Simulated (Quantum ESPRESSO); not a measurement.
# Li (Im-3m): phonons against volume, part 3 of 6

Which modes of Li drive its thermal expansion?

Quantum ESPRESSO 7.5; DFT PBE, scalar-relativistic, plane waves, GBRV ultrasoft pseudopotentials.

So far. Step 2 (A first coarse run): The start is under -0.77 GPa at this level and looks like a metal on this mesh. Step 3 (Relaxation): After the last step pw.x solved the final cell once more on a basis chosen for it, which moves the energy without moving the atoms.

### 4. Ground state at this cell

A tight ground state at this cell gives the energy and pressure of this member.

Input file scf.in:

```
 &control
    calculation='scf',
    prefix='x',
    outdir='./tmp',
    pseudo_dir='./pseudo',
    tprnfor=.true.,
    tstress=.true.,
 /
 &system
    ibrav=0,
    nat=1,
    ntyp=1,
    ecutwfc=45.0,
    ecutrho=270.0,
    occupations='smearing',
    smearing='mv',
    degauss=0.02,
 /
 &electrons
    conv_thr=1.0d-12,
    mixing_beta=0.7,
    electron_maxstep=100,
 /
ATOMIC_SPECIES
 Li      6.9400  Li.upf
CELL_PARAMETERS angstrom
    -1.717877799    1.717877799    1.717877799
     1.717877799   -1.717877799    1.717877799
     1.717877799    1.717877799   -1.717877799
ATOMIC_POSITIONS crystal
 Li     0.000000000   0.000000000   0.000000000
K_POINTS automatic
 16 16 16 0 0 0
```

Launch:

```sh
OMP_NUM_THREADS=1 mpirun -n 8 pw.x -nk 8 -in scf.in > scf.out
```

Log:

```text
[banner, memory and clock lines left out]
Program PWSCF v.7.5

     Message from routine setup:
     using ibrav=0 with symmetry is DISCOURAGED, use correct ibrav instead

     G-vector sticks info

     bravais-lattice index     =            0
     lattice parameter (alat)  =       5.6228  a.u.
     unit-cell volume          =     136.8464 (a.u.)^3
     number of atoms/cell      =            1
     number of atomic types    =            1
     number of electrons       =         3.00
     number of Kohn-Sham states=            6
     kinetic-energy cutoff     =      45.0000  Ry
     charge density cutoff     =     270.0000  Ry
     scf convergence threshold =      1.0E-12
     mixing beta               =       0.7000
     number of iterations used =            8  plain     mixing
     Exchange-correlation=  SLA  PW   PBX  PBC
                           (   1   4   3   4   0   0   0)

     celldm(1)=   5.622789  celldm(2)=   0.000000  celldm(3)=   0.000000
     celldm(4)=   0.000000  celldm(5)=   0.000000  celldm(6)=   0.000000

     crystal axes: (cart. coord. in units of alat)
               a(1) = (  -0.577350   0.577350   0.577350 )
               a(2) = (   0.577350  -0.577350   0.577350 )
               a(3) = (   0.577350   0.577350  -0.577350 )

     reciprocal axes: (cart. coord. in units 2 pi/alat)
               b(1) = ( -0.000000  0.866025  0.866025 )
               b(2) = (  0.866025 -0.000000  0.866025 )
               b(3) = (  0.866025  0.866025  0.000000 )

     PseudoPot. # 1 for Li read from file:
     ./pseudo/Li.upf
     Pseudo is Ultrasoft, Zval =  3.0
     Using radial grid of  751 points,  5 beta functions with:
                l(1) =   0
                l(2) =   0
                l(3) =   0
                l(4) =   1
                l(5) =   1
     Q(r) pseudized with 10 coefficients,  rinner =    1.150   1.150   1.150

     atomic species   valence    mass     pseudopotential
     Li                3.00     6.94000     Li( 1.00)

     48 Sym. Ops., with inversion, found

   Cartesian axes

     site n.     atom                  positions (alat units)
         1        Li     tau(   1) = (   0.0000000   0.0000000   0.0000000  )

     number of k points=   145  Marzari-Vanderbilt smearing, width (Ry)=  0.0200

     Number of k-points >= 100: set verbosity='high' to print them.

     Dense  grid:    10185 G-vectors     FFT dimensions: (  30,  30,  30)

     Smooth grid:     5481 G-vectors     FFT dimensions: (  25,  25,  25)

     Initial potential from superposition of free atoms

     starting charge       2.5493, renormalised to       3.0000
     Starting wfcs are    5 randomized atomic wfcs +    1 random wfcs

     per-process dynamical memory:    11.1 Mb

     Self-consistent Calculation

     iteration #  1     ecut=    45.00 Ry     beta= 0.70
     Davidson diagonalization with overlap
     ethr =  1.00E-02,  avg # of iterations =  6.7

     total energy              =     -14.46817057 Ry
     estimated scf accuracy    <       0.16135949 Ry

     iteration #  2     ecut=    45.00 Ry     beta= 0.70
     Davidson diagonalization with overlap
     ethr =  5.38E-03,  avg # of iterations =  1.0

     total energy              =     -14.47042568 Ry
     estimated scf accuracy    <       0.00780152 Ry

     iteration #  3     ecut=    45.00 Ry     beta= 0.70
     Davidson diagonalization with overlap
     ethr =  2.60E-04,  avg # of iterations =  2.6

     total energy              =     -14.47198483 Ry
     estimated scf accuracy    <       0.00002366 Ry

     iteration #  4     ecut=    45.00 Ry     beta= 0.70
     Davidson diagonalization with overlap
     c_bands:  1 eigenvalues not converged
     c_bands:  1 eigenvalues not converged
     c_bands:  1 eigenvalues not converged
     ethr =  7.89E-07,  avg # of iterations =  8.2

     total energy              =     -14.47206799 Ry
     estimated scf accuracy    <       0.00000469 Ry

     iteration #  5     ecut=    45.00 Ry     beta= 0.70
     Davidson diagonalization with overlap
     ethr =  1.56E-07,  avg # of iterations =  1.9

     total energy              =     -14.47206786 Ry
     estimated scf accuracy    <       0.00000130 Ry

     iteration #  6     ecut=    45.00 Ry     beta= 0.70
     Davidson diagonalization with overlap
     ethr =  4.35E-08,  avg # of iterations =  1.0

     total energy              =     -14.47206795 Ry
     estimated scf accuracy    <       0.00000003 Ry

     iteration #  7     ecut=    45.00 Ry     beta= 0.70
     Davidson diagonalization with overlap
     ethr =  8.80E-10,  avg # of iterations =  2.2

     total energy              =     -14.47206796 Ry
     estimated scf accuracy    <          7.6E-10 Ry

     iteration #  8     ecut=    45.00 Ry     beta= 0.70
     Davidson diagonalization with overlap
     ethr =  2.54E-11,  avg # of iterations =  2.6

     total energy              =     -14.47206796 Ry
     estimated scf accuracy    <          1.2E-10 Ry

     iteration #  9     ecut=    45.00 Ry     beta= 0.70
     Davidson diagonalization with overlap
     ethr =  3.93E-12,  avg # of iterations =  1.4

     total energy              =     -14.47206796 Ry
     estimated scf accuracy    <          1.9E-10 Ry

     iteration # 10     ecut=    45.00 Ry     beta= 0.70
     Davidson diagonalization with overlap
     ethr =  3.93E-12,  avg # of iterations =  1.3

     End of self-consistent calculation

     Number of k-points >= 100: set verbosity='high' to print the bands.

     the Fermi energy is     0.9354 ev

!    total energy              =     -14.47206796 Ry
     estimated scf accuracy    <          1.0E-13 Ry
     smearing contrib. (-TS)   =      -0.00004167 Ry
     internal energy E=F+TS    =     -14.47202628 Ry

     The total energy is F=E-TS. E is the sum of the following terms:
     one-electron contribution =      -9.71199198 Ry
     hartree contribution      =       3.66170795 Ry
     xc contribution           =      -3.37708929 Ry
     ewald contribution        =      -5.04465296 Ry

     convergence has been achieved in  10 iterations

     Forces acting on atoms (cartesian axes, Ry/au):

     atom    1 type  1   force =     0.00000000    0.00000000    0.00000000

     Total force =     0.000000     Total SCF correction =     0.000000

     Computing stress (Cartesian axis) and pressure

          total   stress  (Ry/bohr**3)                   (kbar)     P=       -0.13
  -0.00000090  -0.00000000  -0.00000000           -0.13       -0.00       -0.00
  -0.00000000  -0.00000090  -0.00000000           -0.00       -0.13       -0.00
  -0.00000000  -0.00000000  -0.00000090           -0.00       -0.00       -0.13

     XML data file, charge density, pseudopotentials, collected wavefunctions
```

It took 2.2 s on 8 MPI ranks of Arm Neoverse V2, shared host.

Numbers from this step:

- pressure: -0.01300 GPa

On a basis chosen for the relaxed cell the pressure is -0.013 GPa, small enough for phonons.

[end of part 3 of 6]

[Logs are printed without paths, hosts, clocks, repeated set-up lines and the standing remarks that a program may print on its own settings, such as how far it seeks lower states.]

[Hosts, paths, dates, database ids (printed as entryN), source tags and the programs' standing remarks are cut or masked in the printed files.]

[A step with changed settings may run another functional than the one named; its input shows which.]

[Pressures of single members of a volume series are the stress at the run's cutoff; with an incomplete basis they can lie off −dE/dV of the same runs, and they are not shown converged.]
